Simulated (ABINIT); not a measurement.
# In2S3 (R-3c): G0W0 with ABINIT, start to end, part 2 of 3

How does a plane-wave GW calculation on In2S3 (R-3c) run from the first input to the gap?

ABINIT 10.8.3; PBEsol and many-body steps on it, plane waves. Known limits of the many-body steps: not at the basis limit; mesh may overstate the screening; no spin-orbit coupling; coarse k mesh.

So far. Step 2 (Ground state): The gap is indirect, with the least direct gap 0.22 eV higher.

### 3. Bands along the symmetry lines

Level of this step: DFT, PBEsol, plane waves, norm-conserving pseudopotentials (ABINIT).

The cheap functional maps the bands first; the places of the edges decide which points the dearer methods must see.

File run.abi:

```
acell 3*1.0 Angstrom
rprim 
  3.280500000020 1.893997558088 5.856666666700
  -3.280500000020 1.893997558088 5.856666666700
  0.000000000000 -3.787995116177 5.856666666700
ntypat 2
znucl 49 16
natom 10
typat 1 1 1 1 2 2 2 2 2 2
xred 
  0.355000000000 0.355000000000 0.355000000000
  0.145000000000 0.145000000000 0.145000000000
  0.645000000000 0.645000000000 0.645000000000
  0.855000000000 0.855000000000 0.855000000000
  0.560000000000 0.940000000000 0.250000000000
  0.250000000000 0.560000000000 0.940000000000
  0.940000000000 0.250000000000 0.560000000000
  0.440000000000 0.060000000000 0.750000000000
  0.750000000000 0.440000000000 0.060000000000
  0.060000000000 0.750000000000 0.440000000000
pp_dirpath "pseudos"
pseudos "In.upf, S.upf"
ecut 33
iscf -2
irdden 1
kptopt 0
nkpt 31
kpt 
  0.00000000 0.00000000 0.00000000
  0.12500000 0.12500000 0.12500000
  0.25000000 0.25000000 0.25000000
  0.37500000 0.37500000 0.37500000
  0.50000000 0.50000000 0.50000000
  0.56590297 0.43409703 0.50000000
  0.63180593 0.36819407 0.50000000
  0.69770889 0.30229111 0.50000000
  0.76361186 0.23638814 0.50000000
  0.50000000 -0.23638814 0.23638814
  0.50000000 -0.17729111 0.17729111
  0.50000000 -0.11819407 0.11819407
  0.50000000 -0.05909703 0.05909703
  0.50000000 0.00000000 0.00000000
  0.37500000 0.00000000 0.00000000
  0.25000000 0.00000000 0.00000000
  0.12500000 0.00000000 0.00000000
  0.00000000 0.00000000 0.00000000
  0.09204852 -0.09204852 0.00000000
  0.18409703 -0.18409703 0.00000000
  0.27614555 -0.27614555 0.00000000
  0.36819407 -0.36819407 0.00000000
  0.63180593 0.00000000 0.36819407
  0.59885445 0.00000000 0.40114555
  0.56590297 0.00000000 0.43409703
  0.53295148 0.00000000 0.46704852
  0.50000000 0.00000000 0.50000000
  0.37500000 0.00000000 0.37500000
  0.25000000 0.00000000 0.25000000
  0.12500000 0.00000000 0.12500000
  0.00000000 0.00000000 0.00000000
istwfk *1
nband 67
nbdbuf 2
tolwfr 1e-08
nstep 40
prtwf 0
prtvol 0
indata_prefix "in"
outdata_prefix "out"
tmpdata_prefix "tmp"
```

Started as:

```
$ OMP_NUM_THREADS=1 mpirun -n 8 abinit run.abi > log
```

Numbers of over 12 decimals in the logs are rounded to 6 here.

What it wrote:

```text
.Version 10.8.3 of ABINIT. v10.8.2 released Aug 2026.

 Symmetries : space group R-3 c (#167); Bravais hR (rhombohedral)
[... echo of the input left out ...]
== DATASET  1 ==================================================================
-   mpi_nproc: 8, omp_nthreads: 1 (-1 if OMP is not activated)

--- !DatasetInfo
iteration_state: {dtset: 1, }
dimensions: {natom: 10, nkpt: 31, mband: 67, nsppol: 1, nspinor: 1, nspden: 1, mpw: 13378, }
cutoff_energies: {ecut:  33.0, pawecutdg:  -1.0, }
electrons: {nelect:   1.20000000E+02, charge:   0.00000000E+00, occopt:   1.00000000E+00, tsmear:   1.00000000E-02, }

 Real(R)+Recip(G) space primitive vectors, cartesian coordinates (Bohr,Bohr^-1):
 R(1)=  6.1992466  3.5791367 11.0674960  G(1)=  0.0806550  0.0465662  0.0301182
 R(2)= -6.1992466  3.5791367 11.0674960  G(2)= -0.0806550  0.0465662  0.0301182
 R(3)=  0.0000000 -7.1582733 11.0674960  G(3)=  0.0000000 -0.0931323  0.0301182
 Unit cell volume ucvol=  1.4733903E+03 bohr^3
 Angles (23,13,12)=  5.61112126E+01  5.61112126E+01  5.61112126E+01 degrees

 getcut: wavevector=  0.0000  0.0000  0.0000  ngfft=  72  72  72
         ecut(hartree)=     33.000   => boxcut(ratio)=   2.11239

--- Pseudopotential description ------------------------------------------------
- In Generated using ONCVPSP code by D. R. Hamann
- 49.00000  21.00000  180301                  znucl, zion, pspdat
12 -116133 2 -1 1940                          pspcod,pspxc,lmax,lloc,mmax
     nproj     2     2     2
  pspatm : epsatm=   33.81349078
         --- l  ekb(1:nproj) -->
             0    8.412439   -0.554044
             1    2.468690   -1.179092
             2   -3.342873   -0.954507
 pspatm: atomic psp has been read  and splines computed

- S Generated using ONCVPSP code by D. R. Hamann
- 16.00000   6.00000  180301                  znucl, zion, pspdat
12 -116133 2 -1 1146                          pspcod,pspxc,lmax,lloc,mmax
     nproj     2     2     2
  pspatm : epsatm=    8.71840686
         --- l  ekb(1:nproj) -->
[...]
pspatm: atomic psp has been read  and splines computed

--------------------------------------------------------------------------------

================================================================================
 prteigrs : about to open file out_EIG
 Non-SCF case, kpt    1 (  0.00000  0.00000  0.00000), residuals and eigenvalues=
  4.96E-09  6.13E-09  4.38E-09  3.40E-09  7.69E-09  1.63E-09  5.61E-09  7.04E-09
  2.00E-09  5.17E-09  1.60E-09  5.02E-09  1.97E-09  6.83E-09  1.70E-09  7.40E-09
  5.35E-09  5.22E-09  2.13E-09  2.59E-09  7.22E-09  7.37E-09  5.40E-09  7.41E-09
[...]
-4.0324E+00 -4.0323E+00 -4.0323E+00 -4.0323E+00 -2.5082E+00 -2.5082E+00
 -2.5082E+00 -2.5082E+00 -2.5078E+00 -2.5078E+00 -2.5078E+00 -2.5078E+00
 -2.5077E+00 -2.5077E+00 -2.5077E+00 -2.5077E+00 -3.4647E-01 -3.4647E-01
[...]
3.6926E-01
[...]
1.5636E-01  1.6239E-01  1.6239E-01  1.6292E-01  1.6660E-01  1.6660E-01
  1.9223E-01  2.5720E-01  2.8985E-01  3.5348E-01  3.5348E-01  3.6740E-01
  3.6926E-01

--- !ResultsGS
iteration_state: {dtset: 1, }
comment   : Summary of ground state results
lattice_vectors:
- [  6.1992466,   3.5791367,  11.0674960, ]
- [ -6.1992466,   3.5791367,  11.0674960, ]
- [  0.0000000,  -7.1582733,  11.0674960, ]
lattice_lengths: [  13.18068,   13.18068,   13.18068, ]
lattice_angles: [ 56.111,  56.111,  56.111, ] # degrees, (23, 13, 12)
lattice_volume:   1.4733903E+03
convergence: {deltae:  0.000E+00, res2:  0.000E+00, residm:  9.991E-09, diffor:  0.000E+00, }
etotal    :  -8.63433535E+02
entropy   :   0.00000000E+00
fermie    :   1.74541597E-01
cartesian_stress_tensor: null
pressure_GPa: null
xred      :
- [  3.5500E-01,   3.5500E-01,   3.5500E-01, In]
- [  1.4500E-01,   1.4500E-01,   1.4500E-01, In]
- [  6.4500E-01,   6.4500E-01,   6.4500E-01, In]
- [  8.5500E-01,   8.5500E-01,   8.5500E-01, In]
- [  5.6000E-01,   9.4000E-01,   2.5000E-01,  S]
- [  2.5000E-01,   5.6000E-01,   9.4000E-01,  S]
- [  9.4000E-01,   2.5000E-01,   5.6000E-01,  S]
- [  4.4000E-01,   6.0000E-02,   7.5000E-01,  S]
- [  7.5000E-01,   4.4000E-01,   6.0000E-02,  S]
- [  6.0000E-02,   7.5000E-01,   4.4000E-01,  S]
cartesian_forces: null
force_length_stats: {min: null, max: null, mean: null, }

 Integrated electronic density in atomic spheres:
 ------------------------------------------------
 Atom  Sphere_radius  Integrated_density
[...]
================================================================================

 ----iterations are completed or convergence reached----

 Mean square residual over all n,k,spin=   49.207E-10; max=  99.915E-10
 reduced coordinates (array xred) for   10 atoms
[...]
cartesian coordinates (angstrom) at end:
    1      0.000000    -3.6e-13     6.237350
    2     -0.000000    -1.5e-13     2.547650
    3      0.000000    -6.5e-13    11.332650
[...]
9      1.016955     2.026577     7.320833
   10     -2.263545    -0.132580     7.320833
 length scales=  1.889726125908  1.889726125908  1.889726125908 bohr
              =  1.000000000000  1.000000000000  1.000000000000 angstroms
 prteigrs : about to open file out_EIG
 Eigenvalues (hartree) for nkpt=  31  k points:
 kpt#   1, nband= 67, wtk=  1.00000, kpt=  0.0000  0.0000  0.0000 (reduced coord)
[...]
kpt#   2, nband= 67, wtk=  1.00000, kpt=  0.1250  0.1250  0.1250 (reduced coord)
[...]
kpt#   3, nband= 67, wtk=  1.00000, kpt=  0.2500  0.2500  0.2500 (reduced coord)
[...]
kpt#  30, nband= 67, wtk=  1.00000, kpt=  0.1250  0.0000  0.1250 (reduced coord)
[...]
0.35500    0.35515    0.36635
 kpt#  31, nband= 67, wtk=  1.00000, kpt=  0.0000  0.0000  0.0000 (reduced coord)
[...]
0.06267    0.06267    0.06772    0.13388    0.13388    0.15636    0.15636    0.16239
   0.16239    0.16292    0.16660    0.16660    0.19223    0.25720    0.28985    0.35348
   0.35348    0.36740    0.36926

== END DATASET(S) ==============================================================
================================================================================

 -outvars: echo values of variables after computation  --------
            nband          67
             nkpt          31
          spgroup         167
 [... the other variables as echoed above ...]

 Calculation completed.
```

Wall time 88 s (8 MPI ranks of AMD EPYC 9R45, shared host); peak memory 1.3 GiB; 12 min of CPU time.

This step gave:

* gap: 0.4618 eV
* k of the valence top: 0.1841, -0.1841, 0
* k of the conduction bottom: 0, 0, 0
* least direct gap: 0.6974 eV

The gap is 0.462 eV, −0.020 eV from the run before at this level.

The electronic bands at the labelled points (eV, zero at the top of the highest filled band):

| point | band 57 | band 58 | band 59 | band 60 | band 61 | band 62 | band 63 | band 64 |
| --- | --- | --- | --- | --- | --- | --- | --- | --- |
| Γ | -0.35 | -0.34 | -0.24 | -0.24 | 0.46 | 2.23 | 3.12 | 4.85 |
| halfway | -0.40 | -0.40 | -0.23 | -0.23 | 1.61 | 2.29 | 2.95 | 4.48 |
| T | -0.33 | -0.33 | -0.33 | -0.33 | 2.03 | 2.03 | 3.50 | 3.50 |
| halfway | -0.82 | -0.82 | -0.46 | -0.46 | 2.33 | 2.33 | 3.67 | 3.67 |
| H2 | -0.60 | -0.60 | -0.37 | -0.37 | 2.41 | 2.41 | 3.07 | 3.07 |
| jump to H0 | -0.60 | -0.60 | -0.37 | -0.37 | 2.41 | 2.41 | 3.07 | 3.07 |
| halfway | -0.57 | -0.57 | -0.26 | -0.26 | 2.23 | 2.23 | 2.96 | 2.96 |
| L | -0.97 | -0.97 | -0.16 | -0.16 | 2.24 | 2.24 | 3.13 | 3.13 |
| halfway | -0.57 | -0.56 | -0.20 | -0.02 | 1.97 | 2.20 | 3.29 | 4.17 |
| Γ | -0.35 | -0.34 | -0.24 | -0.24 | 0.46 | 2.23 | 3.12 | 4.85 |
| halfway | -0.62 | -0.22 | -0.19 | 0.00 | 2.14 | 2.27 | 3.36 | 3.66 |
| S0 | -0.62 | -0.52 | -0.48 | -0.20 | 2.27 | 2.50 | 2.74 | 3.11 |
| jump to S2 | -0.62 | -0.52 | -0.48 | -0.20 | 2.27 | 2.50 | 2.74 | 3.11 |
| halfway | -0.83 | -0.62 | -0.28 | -0.19 | 2.56 | 2.67 | 3.03 | 3.03 |
| F | -0.92 | -0.65 | -0.21 | -0.18 | 2.58 | 2.87 | 2.89 | 3.41 |
| halfway | -0.61 | -0.55 | -0.32 | -0.20 | 2.01 | 2.49 | 3.40 | 4.09 |
| Γ | -0.35 | -0.34 | -0.24 | -0.24 | 0.46 | 2.23 | 3.12 | 4.85 |

### 4. Empty states on the mesh, 2×2×2 mesh, 288 bands

The sums over transitions need many empty states on a uniform mesh; this step solves for them.

File run.abi:

```
acell 3*1.0 Angstrom
rprim 
  3.280500000020 1.893997558088 5.856666666700
  -3.280500000020 1.893997558088 5.856666666700
  0.000000000000 -3.787995116177 5.856666666700
ntypat 2
znucl 49 16
natom 10
typat 1 1 1 1 2 2 2 2 2 2
xred 
  0.355000000000 0.355000000000 0.355000000000
  0.145000000000 0.145000000000 0.145000000000
  0.645000000000 0.645000000000 0.645000000000
  0.855000000000 0.855000000000 0.855000000000
  0.560000000000 0.940000000000 0.250000000000
  0.250000000000 0.560000000000 0.940000000000
  0.940000000000 0.250000000000 0.560000000000
  0.440000000000 0.060000000000 0.750000000000
  0.750000000000 0.440000000000 0.060000000000
  0.060000000000 0.750000000000 0.440000000000
pp_dirpath "pseudos"
pseudos "In.upf, S.upf"
ecut 33
ngkpt 2 2 2
nshiftk 1
shiftk 0 0 0
kptopt 1
chksymbreak 0
iscf -2
irdden 1
istwfk *1
nband 288
nbdbuf 26
tolwfr 1e-09
nstep 60
prtvol 0
indata_prefix "in"
outdata_prefix "out"
tmpdata_prefix "tmp"
```

What it wrote:

```text
.Version 10.8.3 of ABINIT. v10.8.2 released Aug 2026.

 Symmetries : space group R-3 c (#167); Bravais hR (rhombohedral)
[... echo of the input left out ...]
== DATASET  1 ==================================================================
-   mpi_nproc: 8, omp_nthreads: 1 (-1 if OMP is not activated)
-    --> not optimal distribution: autoparal keyword recommended in input file <--

--- !DatasetInfo
iteration_state: {dtset: 1, }
dimensions: {natom: 10, nkpt: 4, mband: 288, nsppol: 1, nspinor: 1, nspden: 1, mpw: 13350, }
cutoff_energies: {ecut:  33.0, pawecutdg:  -1.0, }
electrons: {nelect:   1.20000000E+02, charge:   0.00000000E+00, occopt:   1.00000000E+00, tsmear:   1.00000000E-02, }

 Real(R)+Recip(G) space primitive vectors, cartesian coordinates (Bohr,Bohr^-1):
 R(1)=  6.1992466  3.5791367 11.0674960  G(1)=  0.0806550  0.0465662  0.0301182
 R(2)= -6.1992466  3.5791367 11.0674960  G(2)= -0.0806550  0.0465662  0.0301182
 R(3)=  0.0000000 -7.1582733 11.0674960  G(3)=  0.0000000 -0.0931323  0.0301182
 Unit cell volume ucvol=  1.4733903E+03 bohr^3
 Angles (23,13,12)=  5.61112126E+01  5.61112126E+01  5.61112126E+01 degrees

 getcut: wavevector=  0.0000  0.0000  0.0000  ngfft=  72  72  72
         ecut(hartree)=     33.000   => boxcut(ratio)=   2.11239

--- Pseudopotential description ------------------------------------------------
- In Generated using ONCVPSP code by D. R. Hamann
- 49.00000  21.00000  180301                  znucl, zion, pspdat
12 -116133 2 -1 1940                          pspcod,pspxc,lmax,lloc,mmax
     nproj     2     2     2
  pspatm : epsatm=   33.81349078
         --- l  ekb(1:nproj) -->
             0    8.412439   -0.554044
             1    2.468690   -1.179092
             2   -3.342873   -0.954507
 pspatm: atomic psp has been read  and splines computed

- S Generated using ONCVPSP code by D. R. Hamann
- 16.00000   6.00000  180301                  znucl, zion, pspdat
12 -116133 2 -1 1146                          pspcod,pspxc,lmax,lloc,mmax
     nproj     2     2     2
  pspatm : epsatm=    8.71840686
         --- l  ekb(1:nproj) -->
[...]
pspatm: atomic psp has been read  and splines computed

--------------------------------------------------------------------------------

================================================================================
 prteigrs : about to open file out_EIG
 Non-SCF case, kpt    1 (  0.00000  0.00000  0.00000), residuals and eigenvalues=
  3.26E-10  3.20E-10  2.56E-10  2.53E-10  7.07E-10  7.97E-10  8.36E-10  7.85E-10
  1.46E-10  7.20E-10  1.68E-10  7.34E-10  8.49E-10  9.15E-10  1.57E-10  7.60E-10
  2.82E-10  3.24E-10  1.67E-10  3.54E-10  1.67E-10  2.26E-10  1.97E-10  9.83E-11
[...]
-4.0324E+00 -4.0323E+00 -4.0323E+00 -4.0323E+00 -2.5082E+00 -2.5082E+00
 -2.5082E+00 -2.5082E+00 -2.5078E+00 -2.5078E+00 -2.5078E+00 -2.5078E+00
 -2.5077E+00 -2.5077E+00 -2.5077E+00 -2.5077E+00 -3.4647E-01 -3.4647E-01
[...]
2.0553E+00  2.0554E+00  2.0784E+00  2.0785E+00  2.0821E+00  2.0827E+00
  2.0841E+00  2.0861E+00  2.0926E+00  2.1009E+00  2.1031E+00  2.1155E+00
 prteigrs : prtvol=0 or 1, do not print more k-points.

--- !ResultsGS
iteration_state: {dtset: 1, }
comment   : Summary of ground state results
lattice_vectors:
- [  6.1992466,   3.5791367,  11.0674960, ]
- [ -6.1992466,   3.5791367,  11.0674960, ]
- [  0.0000000,  -7.1582733,  11.0674960, ]
lattice_lengths: [  13.18068,   13.18068,   13.18068, ]
lattice_angles: [ 56.111,  56.111,  56.111, ] # degrees, (23, 13, 12)
lattice_volume:   1.4733903E+03
convergence: {deltae:  0.000E+00, res2:  0.000E+00, residm:  9.985E-10, diffor:  0.000E+00, }
etotal    :  -8.63433535E+02
entropy   :   0.00000000E+00
fermie    :   1.74541597E-01
cartesian_stress_tensor: null
pressure_GPa: null
xred      :
- [  3.5500E-01,   3.5500E-01,   3.5500E-01, In]
- [  1.4500E-01,   1.4500E-01,   1.4500E-01, In]
- [  6.4500E-01,   6.4500E-01,   6.4500E-01, In]
- [  8.5500E-01,   8.5500E-01,   8.5500E-01, In]
- [  5.6000E-01,   9.4000E-01,   2.5000E-01,  S]
- [  2.5000E-01,   5.6000E-01,   9.4000E-01,  S]
- [  9.4000E-01,   2.5000E-01,   5.6000E-01,  S]
- [  4.4000E-01,   6.0000E-02,   7.5000E-01,  S]
- [  7.5000E-01,   4.4000E-01,   6.0000E-02,  S]
- [  6.0000E-02,   7.5000E-01,   4.4000E-01,  S]
cartesian_forces: null
force_length_stats: {min: null, max: null, mean: null, }

 Integrated electronic density in atomic spheres:
 ------------------------------------------------
 Atom  Sphere_radius  Integrated_density
[...]
================================================================================

 ----iterations are completed or convergence reached----

 Mean square residual over all n,k,spin=   42.920E-11; max=  99.848E-11
 reduced coordinates (array xred) for   10 atoms
[...]
0.750000000000      0.440000000000      0.060000000000
       0.060000000000      0.750000000000      0.440000000000

 cartesian coordinates (angstrom) at end:
    1      0.000000    -3.6e-13     6.237350
    2     -0.000000    -1.5e-13     2.547650
    3      0.000000    -6.5e-13    11.332650
[...]
9      1.016955     2.026577     7.320833
   10     -2.263545    -0.132580     7.320833
 length scales=  1.889726125908  1.889726125908  1.889726125908 bohr
              =  1.000000000000  1.000000000000  1.000000000000 angstroms
 prteigrs : about to open file out_EIG
 Eigenvalues (hartree) for nkpt=   4  k points:
 kpt#   1, nband=288, wtk=  0.12500, kpt=  0.0000  0.0000  0.0000 (reduced coord)
[...]
2.02209    2.03791    2.04135    2.04135    2.05534    2.05535    2.07836    2.07853
   2.08215    2.08273    2.08410    2.08607    2.09263    2.10088    2.10313    2.11545
 prteigrs : prtvol=0 or 1, do not print more k-points.

== END DATASET(S) ==============================================================
================================================================================

 -outvars: echo values of variables after computation  --------
            nband         288
             nkpt           4
          spgroup         167
 [... the other variables as echoed above ...]

 Calculation completed.
```

Run time: 2.8 min. Hardware: 8 MPI ranks; peak memory 1.1 GiB.

Numbers from this step:

- gap: 0.6218 eV
- k of the valence top: 0.5, 0, 0
- k of the conduction bottom: 0, 0, 0
- least direct gap: 0.6974 eV
- k points computed: 4
- lowest point of the top converged band, above the valence top: 47.75 eV

On this mesh the gap is 0.622 eV. The earlier step found 0.481 eV, so this mesh misses an edge.

### 5. Screening, 2×2×2 mesh, 262 bands, screening to 106.1 eV

The RPA dielectric matrix is built and inverted for each q.

This step: RPA screening on PBEsol, plane waves, norm-conserving pseudopotentials.

run.abi, as its differences from that of step 4:

```diff
@@ -28,10 +28,11 @@
 chksymbreak 0
-iscf -2
-irdden 1
 istwfk *1
-nband 288
-nbdbuf 26
-tolwfr 1e-09
-nstep 60
-prtvol 0
+occopt 1
+irdwfk 1
+optdriver 3
+nband 262
+ecuteps 3.9
+inclvkb 2
+awtr 1
+symchi 1
 indata_prefix "in"
```

What it wrote:

```text
.Version 10.8.3 of ABINIT. v10.8.2 released Aug 2026.

 Symmetries : space group R-3 c (#167); Bravais hR (rhombohedral)
[... echo of the input left out ...]
== DATASET  1 ==================================================================
-   mpi_nproc: 8, omp_nthreads: 1 (-1 if OMP is not activated)

--- !DatasetInfo
iteration_state: {dtset: 1, }
dimensions: {natom: 10, nkpt: 4, mband: 262, nsppol: 1, nspinor: 1, nspden: 1, mpw: 13350, }
cutoff_energies: {ecut:  33.0, pawecutdg:  -1.0, }
electrons: {nelect:   1.20000000E+02, charge:   0.00000000E+00, occopt:   1.00000000E+00, tsmear:   1.00000000E-02, }

 SCREENING: Calculation of the susceptibility and dielectric matrices

 Based on a program developped by R.W. Godby, V. Olevano, G. Onida, and L. Reining.
 Incorporated in ABINIT by V. Olevano, G.-M. Rignanese, and M. Torrent.
.Using double precision arithmetic ; gwpc =  8

[... cell and pseudopotentials left out ...]
--------------------------------------------------------------------------------

 ==== K-mesh for the wavefunctions ====
 Number of points in the irreducible wedge :     4
[... list of points left out ...]
 Together with 12 symmetry operations and time-reversal symmetry
 yields     8 points in the full Brillouin Zone.

 ==== Q-mesh for the screening function ====
 Number of points in the irreducible wedge :     4
[... list of points left out ...]
 Together with 12 symmetry operations and time-reversal symmetry
 yields     8 points in the full Brillouin Zone.

 setmesh: FFT mesh size selected  =    48x   48x   48
          total number of points  =       110592

 vcoul_init : cutoff-mode = AUXILIARY_FUNCTION
 q-points for optical limit:   1
     1)      0.000010    0.000020    0.000030

- screening: taking advantage of time-reversal symmetry
- Maximum band index for partially occupied states nbvw = 60
- Remaining bands to be divided among processors   nbcw = 202
- Number of bands treated by each node ~25

 Number of electrons calculated from density =  120.0000; Expected =  120.0000
 average of density, n =  0.081445
 r_s =    1.4311
 omega_plasma =   27.5288 [eV]

 calculating chi0 at frequencies [eV] :
  1    0.000000E+00    0.000000E+00
  2    0.000000E+00    2.752880E+01

--------------------------------------------------------------------------------
  q-point number  1        q = ( 0.000000, 0.000000, 0.000000) [r.l.u.]
--------------------------------------------------------------------------------
[... chi0 elements left out ...]
 For q-point:  0.000010 0.000020 0.000030
  dielectric constant =  41.4278
  dielectric constant without local fields =  43.5924

  Average fulfillment of the sum rule on Im[epsilon] for q-point    1 :     49.05  [%]
[... wings left out ...]
  q-point number  2        q = ( 0.500000, 0.000000, 0.000000) [r.l.u.]
--------------------------------------------------------------------------------
[... chi0 elements left out ...]
  Average fulfillment of the sum rule on Im[epsilon] for q-point    2 :     52.74  [%]

 [... 2 further q-points ...]
```

Run time: 99 s. Hardware: 8 MPI ranks; peak memory 7 GiB; 13 min of CPU time.

Numbers from this step:

```yaml
eps_infinity_with_local_fields_on_this_mesh_along_the_program_s_q_direction: 41.43
the_same_without_local_fields: 43.59
plasma_frequency: 27.53 eV
plane_waves_in_the_screening_matrix: 549
```

Local fields lower ε∞ by 5 %. On a Γ-centred mesh this coarse the value itself is usually too large, while a short band sum pulls it down.

[end of part 2 of 3]

[Paths, hosts, dates, memory and timing lines, banners, echoed tables and standing remarks are left out of the program output.]

[Logs are printed without paths, hosts, clocks, repeated set-up lines and the standing remarks that a program may print on its own settings, such as how far it seeks lower states.]

[Runs of the session that timed out or met a known fault of the program may be left out.]

[Hosts, paths, dates, database ids (printed as entryN), source tags and the programs' standing remarks are cut or masked in the printed files.]

[G0W0 gaps are taken among the corrected bands and points alone; a level outside them can change the order at an edge.]

[Where the unnamed code stands beside ABINIT at settings called matched, ABINIT's density can come from a denser mesh and the files from another edition; pairs whose starting gaps differed by over 0.03 eV were left out, so agreement reads better than it is.]
